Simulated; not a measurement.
# GaN (P6_3mc): V_Ga, q = 0

Wanted: the geometry of V_Ga at charge 0 in GaN (P6_3mc), and the states that it brings. We take a cell of 72 host atoms with 1 Ga taken out.

Main program and level: unnamed code; plane-wave PAW DFT, r2SCAN and PBEsol; relaxation and single points of a defect supercell.

This is a report of a sequence of runs, with most program output left out.

## (1) Set-up

The cell holds 71 atoms: 35 Ga and 36 N. Cell: a = 9.550 Å, b = 9.550 Å, c = 10.368 Å, α = 90.0°, β = 90.0°, γ = 120.0°. It derives from GaN (space group P6_3mc). Nearest the centre at fractional (0.444, 0.556, 0.500): N11 at 1.95 Å, N42 at 1.95 Å, N34 at 1.95 Å, N39 at 1.95 Å, Ga44 at 3.18 Å, Ga13 at 3.18 Å, Ga36 at 3.18 Å, Ga9 at 3.18 Å.

Coordinates:

```xyz
71
Lattice="9.5498 0.0000 0.0000 -4.7749 8.2704 0.0000 0.0000 0.0000 10.3677" Properties=species:S:1:pos:R:3 pbc="T T T"
Ga    1.5916    0.9189    2.5873
Ga    0.0000    1.8379    5.1792
N     1.5916    0.9189    4.5405
N     0.0000    1.8379    1.9486
Ga    1.5916    0.9189    7.7711
Ga    0.0000    1.8379   10.3630
N     1.5916    0.9189    9.7243
N     0.0000    1.8379    7.1324
Ga    0.0000    3.6757    2.5873
Ga   -1.5916    4.5947    5.1792
N     0.0000    3.6757    4.5405
N    -1.5916    4.5947    1.9486
Ga    0.0000    3.6757    7.7711
Ga   -1.5916    4.5947   10.3630
N     0.0000    3.6757    9.7243
N    -1.5916    4.5947    7.1324
Ga   -1.5916    6.4325    2.5873
Ga   -3.1833    7.3515    5.1792
N    -1.5916    6.4325    4.5405
N    -3.1833    7.3515    1.9486
Ga   -1.5916    6.4325    7.7711
Ga   -3.1833    7.3515   10.3630
N    -1.5916    6.4325    9.7243
N    -3.1833    7.3515    7.1324
Ga    4.7749    0.9189    2.5873
Ga    3.1833    1.8379    5.1792
N     4.7749    0.9189    4.5405
N     3.1833    1.8379    1.9486
Ga    4.7749    0.9189    7.7711
Ga    3.1833    1.8379   10.3630
N     4.7749    0.9189    9.7243
N     3.1833    1.8379    7.1324
Ga    3.1833    3.6757    2.5873
N     3.1833    3.6757    4.5405
N     1.5916    4.5947    1.9486
Ga    3.1833    3.6757    7.7711
Ga    1.5916    4.5947   10.3630
N     3.1833    3.6757    9.7243
N     1.5916    4.5947    7.1324
Ga    1.5916    6.4325    2.5873
Ga    0.0000    7.3515    5.1792
N     1.5916    6.4325    4.5405
N     0.0000    7.3515    1.9486
Ga    1.5916    6.4325    7.7711
Ga    0.0000    7.3515   10.3630
N     1.5916    6.4325    9.7243
N     0.0000    7.3515    7.1324
Ga    7.9582    0.9189    2.5873
Ga    6.3665    1.8379    5.1792
N     7.9582    0.9189    4.5405
N     6.3665    1.8379    1.9486
Ga    7.9582    0.9189    7.7711
Ga    6.3665    1.8379   10.3630
N     7.9582    0.9189    9.7243
N     6.3665    1.8379    7.1324
Ga    6.3665    3.6757    2.5873
Ga    4.7749    4.5947    5.1792
N     6.3665    3.6757    4.5405
N     4.7749    4.5947    1.9486
Ga    6.3665    3.6757    7.7711
Ga    4.7749    4.5947   10.3630
N     6.3665    3.6757    9.7243
N     4.7749    4.5947    7.1324
Ga    4.7749    6.4325    2.5873
Ga    3.1833    7.3515    5.1792
N     4.7749    6.4325    4.5405
N     3.1833    7.3515    1.9486
Ga    4.7749    6.4325    7.7711
Ga    3.1833    7.3515   10.3630
N     4.7749    6.4325    9.7243
N     3.1833    7.3515    7.1324
```

Screening for the image-charge correction: ε∞ = (5.83, 5.83, 6.02), ε0 = (10.10, 10.10, 11.19), computed on the host (DFPT, PBEsol, on the r2SCAN cell), and a cell off the functional's own equilibrium shifts the ionic part.

The cell's shortest repeat is 9.5 Å.

Spin is on, and the cell's moment is fixed at 3 μB.

## (2) Geometry, r2SCAN

Random displacements of about 0.05 Å break the site symmetry at the start, so that the relaxation can reach a distorted minimum if there is one. Forces are taken at one point at (¼, ¼, ¼). The moment is locked at 3 μB to get this spin state; other moments, where tried, are runs of their own.

q0_M3.relax/input.yaml

```yaml
crystal:
  lattice:
    - [3.18327254, 0.0, 0.0]
    - [-1.59163627, 2.75679489, 0.0]
    - [0.0, 0.0, 5.18383161]
  atoms:
    - { symbol: Ga, position: [0.66666667, 0.33333333, 0.49910624] }
    - { symbol: Ga, position: [0.33333333, 0.66666667, 0.99910624] }
    - { symbol: "N", position: [0.66666667, 0.33333333, 0.87589376] }
    - { symbol: "N", position: [0.33333333, 0.66666667, 0.37589376] }
  supercell: [3, 3, 2]
  defects: [{ vacancy: 33 }]
basis:
  ecutwfc: 500
  xc_grid: 2
hamiltonian:
  xc: r2scan
  pseudopotentials: { kind: paw, paw: { folder: soft_1 } }
kpoints:
  mp_grid: { grid: [1, 1, 1], shift: [0.25, 0.25, 0.25] }
magnetization:
  spin_polarized: true
  initial_magnetization: 3
  spin_locking: { lock_magnetization: hard }
scf:
  occupations: { method: fixed }
  max_iter: 100
output:
  forces: true
  charged_corrections: { epsilon: [5.83, 5.83, 6.02], static_epsilon: [10.1, 10.1, 11.19] }
relax:
  f_tol: 0.02
  max_steps: 80
  random_displacement: { amplitude: 0.05, seed: 3555 }
checkpoint:
  write: "../q0_M3.relax.run"
  compress: false
  write_wavefunctions: true
  write_every: 100000
```

Launch:

```bash
$ dft run input.yaml --threads 8 --pin off --max-ram 15073MiB --backend cpu --events-out ev --progress --plain --runs-dir out
```

Elapsed: 4.4 min, on 8 threads of Arm Neoverse V2, shared host; peak memory 4.9 GiB.

Step by step:

```tsv
step	energy less that of the first step (eV)	largest force component (eV/Å)
1	0.0000	1.9651
2	-1.7420	0.8697
3	-2.2541	0.1618
4	-2.2553	0.1285
5	-2.2642	0.0331
6	-2.2645	0.0179
```

The atoms that moved most (Å, from the sites as typed, ahead of the random displacement, the mean shift of all atoms taken out):

```tsv
atom	dx	dy	dz	length
N11	-0.173	-0.094	-0.069	0.209
N42	-0.006	0.194	-0.069	0.206
N39	0.005	-0.004	0.185	0.185
N34	0.098	-0.057	-0.035	0.119
Ga10	-0.014	0.030	0.021	0.039
Ga41	-0.030	-0.004	0.020	0.037
Ga36	0.026	-0.015	-0.017	0.034
Ga9	0.017	0.005	-0.027	0.033
```

The largest force component ends at 0.0179 eV/Å, within the tolerance of 0.02 eV/Å. The energy fell by 2.26 eV, counted from the randomly displaced start.

The atoms nearest to the centre after the run:

```tsv
atom	distance (Å)
N34	2.062
N39	2.139
N42	2.153
N11	2.154
Ga26	3.158
Ga57	3.158
Ga33	3.160
Ga13	3.176
Ga44	3.179
Ga36	3.181
Ga9	3.189
Ga40	3.191
Ga65	3.194
Ga2	3.195
Ga41	3.198
Ga10	3.199
```

## (3) Single point

The relaxed structure is kept and the sampling changed to a 2×2×2 shifted mesh. This run also reports how far each state near the gap is spread, and the spin density at the nuclei.

The sampling is now a 2×2×2 shifted mesh.

q0_M3.point/input.yaml

```yaml
crystal:
  checkpoint: "../q0_M3.relax.run"
  host: checkpoint
basis:
  ecutwfc: 500
  xc_grid: 2
hamiltonian:
  xc: r2scan
  pseudopotentials: { kind: paw, paw: { folder: soft_1 } }
kpoints:
  mp_grid: { grid: [2, 2, 2], shift: [0.5, 0.5, 0.5] }
magnetization:
  spin_polarized: true
  initial_magnetization: 3
  spin_locking: { lock_magnetization: hard }
scf:
  occupations: { method: fermi_dirac, width: 0.01 }
  max_iter: 100
output:
  forces: true
  eigenvalues: true
  charged_corrections:
    epsilon: [5.83, 5.83, 6.02]
    static_epsilon: [10.1, 10.1, 11.19]
    defect_position: [0.444444, 0.555556, 0.499553]
  eigenstates: { localisation: true }
  populations: true
  efg: {}
checkpoint:
  read: "../q0_M3.relax.run"
  write: "../q0_M3.point.run"
  compress: false
  write_wavefunctions: false
  write_every: 100000
```

The job ended after 4.4 min (8 threads; peak memory 11 GiB).

Under r2SCAN at a 2×2×2 shifted mesh the largest force component on this structure is 0.14 eV/Å, so it isn't at rest in these settings.

States next to the filling edge at the first k-point, on the run's own zero (eigenstates.tsv). The participation number counts the atoms that a state is spread over, of 71; bands count from 0.

```tsv
spin	band	energy (eV)	occupation	participation	largest share on	share
down	310	8.494	1.00	42.3	N38	0.05
down	311	8.531	1.00	42.8	N34	0.05
down	312	8.564	1.00	44.0	N59	0.04
down	313	8.734	1.00	46.1	N7	0.03
down	314	8.795	1.00	46.6	N67	0.03
down	315	9.178	1.00	7.9	N34	0.28
down	316	9.853	0.00	7.2	N11	0.22
down	317	10.205	0.00	5.9	N39	0.34
down	318	10.312	0.00	6.1	N11	0.26
down	319	13.101	0.00	67.6	N24	0.02
down	320	13.847	0.00	59.5	N62	0.03
up	313	8.459	1.00	41.0	N50	0.05
up	314	8.495	1.00	42.9	N12	0.04
up	315	8.534	1.00	42.3	N28	0.04
up	316	8.589	1.00	30.4	N34	0.12
up	317	8.757	1.00	47.4	N59	0.03
up	318	8.816	1.00	41.5	N34	0.06
up	319	13.034	0.00	68.0	N24	0.02
up	320	13.806	0.00	59.6	N62	0.03
up	321	13.856	0.00	57.8	N35	0.04
up	322	14.138	0.00	61.9	Ga52	0.03
up	323	14.174	0.00	60.8	Ga22	0.03
```

Under r2SCAN at the first k-point of a 2×2×2 shifted mesh, the highest filled state is spin down, spread over 8 of 71 atoms, and the lowest empty one, 0.68 eV above it, is spin down, spread over 7 of 71 atoms.

Löwdin populations of the atoms near the centre, and their excess over far atoms of the same element, which can also hold differences between inequivalent host sites (the log counts sites from 0):

```tsv
atom	distance from the centre (Å)	electrons	excess
N34	2.06	5.689	-0.127
N39	2.14	5.611	-0.206
N42	2.15	5.613	-0.203
N11	2.15	5.610	-0.206
Ga26	3.16	12.149	0.001
Ga57	3.16	12.149	0.001
Ga33	3.16	12.147	-0.001
Ga13	3.18	12.145	-0.004
```

The largest moments in the atoms' spheres: N11 0.54, N42 0.53, N39 0.53, N34 0.39, N27 0.07, N58 0.07 μB.

Isotropic hyperfine couplings from the contact spin densities (Fermi contact term with core polarisation, no dipolar part), the largest:

```tsv
atom	isotope	distance from the centre (Å)	contact spin density (e/Å³)	A (MHz)
Ga10	69Ga	3.20	-0.718	-38.2
Ga41	69Ga	3.20	-0.717	-38.1
Ga2	69Ga	3.19	-0.667	-35.5
Ga65	69Ga	3.19	-0.664	-35.3
Ga9	69Ga	3.19	-0.636	-33.8
Ga40	69Ga	3.19	-0.634	-33.7
Ga13	69Ga	3.18	-0.620	-33.0
Ga44	69Ga	3.18	-0.617	-32.8
Ga36	69Ga	3.18	-0.607	-32.3
Ga26	69Ga	3.16	-0.597	-31.7
```

## (4) Single point, PBEsol

PBEsol on the same structure is run to see how far the result rests on the functional, though not on the errors that semilocal functionals share.

q0_M3.pbesol/input.yaml

```yaml
crystal:
  checkpoint: "../q0_M3.relax.run"
  host: checkpoint
basis:
  ecutwfc: 420
  xc_grid: 2
hamiltonian:
  xc: pbesol
  pseudopotentials: { kind: paw, paw: { folder: soft_1 }, xc_functional: pbe }
kpoints:
  mp_grid: { grid: [2, 2, 2], shift: [0.5, 0.5, 0.5] }
magnetization:
  spin_polarized: true
  initial_magnetization: 3
  spin_locking: { lock_magnetization: hard }
scf:
  occupations: { method: fermi_dirac, width: 0.01 }
  max_iter: 100
output:
  forces: true
  eigenvalues: true
  charged_corrections:
    epsilon: [5.83, 5.83, 6.02]
    static_epsilon: [10.1, 10.1, 11.19]
    defect_position: [0.444444, 0.555556, 0.499553]
checkpoint:
  write: "../q0_M3.pbesol.run"
  compress: false
  write_wavefunctions: false
  write_every: 100000
```

The job ended after 2.6 min (8 threads; peak memory 10 GiB; 19 min of CPU time).

Under PBEsol at a 2×2×2 shifted mesh the largest force component on this structure is 0.32 eV/Å, so it isn't at rest in these settings. Filled and empty levels lie 0.32 eV apart.

The largest moments in the atoms' spheres: N11 0.47, N42 0.46, N39 0.46, N34 0.38, N58 0.08, N27 0.08 μB.

From the caveats of place-levels on the r2SCAN run of this state at a 2×2×2 shifted mesh, each cut to its opening words:

- charge 0 (3 μB): flagged: stability check not made

## (5) Outcome

- charge: 0
- total moment: 3.00 μB, locked in the input
- energy gained in the first finished relaxation of this state as set up: 2.26 eV, from the randomly displaced start
- largest displacement from the ideal sites (r2SCAN): 0.21 Å
- atoms nearest to the centre (r2SCAN): N 2.06, N 2.14, N 2.15, N 2.15, Ga 3.16, Ga 3.16, Ga 3.16, Ga 3.18, Ga 3.18, Ga 3.18, Ga 3.19, Ga 3.19, Ga 3.19, Ga 3.19 Å
- highest filled state at the first k-point: spin down, spread over 8 of 71 atoms
- lowest empty state at the first k-point: 0.68 eV above it, spin down, spread over 7 of 71 atoms
- largest moment in an atom's sphere: 0.54 μB on N11; 2 others come within a tenth of that
- largest contact hyperfine coupling: -38 MHz (69Ga, Ga10)
- largest moment in an atom's sphere: 0.47 μB on N11; 2 others come within a tenth of that

At charge 0 the cell relaxes by 2.26 eV from its start (a figure that depends in part on that start) in its first finished relaxation; after the last one (r2SCAN) atoms stand up to 0.21 Å from the ideal sites; at the first k-point the highest filled state is spread over 8 of 71 atoms and the lowest empty one lies 0.68 eV above it. place-levels (r2SCAN) holds charge 0 at 3 μB (lowest) and 1 μB (0.14 eV over the lowest), and puts (+1/0) at 0.00 eV and (0/−1) at 0.88 eV above the valence top, with a gap of 2.35 eV. The energy fell by 2.265 eV from the randomly displaced start; against the sites as typed, N11 ends farthest off, by 0.21 Å, once the mean shift is taken out. Under r2SCAN at a 2×2×2 shifted mesh the largest force component on this structure is 0.14 eV/Å, so it isn't at rest in these settings. Limits: r2SCAN makes the gap too small and tends to spread out bound carriers; force components of up to 0.14 eV/Å remain in a run at the final settings.

[Logs are printed without paths, hosts, clocks, repeated set-up lines and the standing remarks that a program may print on its own settings, such as how far it seeks lower states.]

[Hosts, paths, dates, database ids (printed as entryN), source tags and the programs' standing remarks are cut or masked in the printed files.]

[A defect's name tells the site on which it was built; relaxed atoms can leave that site.]

[For some hosts the program warned that the k-mesh of the response run may be too coarse for force constants and the static dielectric constant; such warnings are not shown here.]
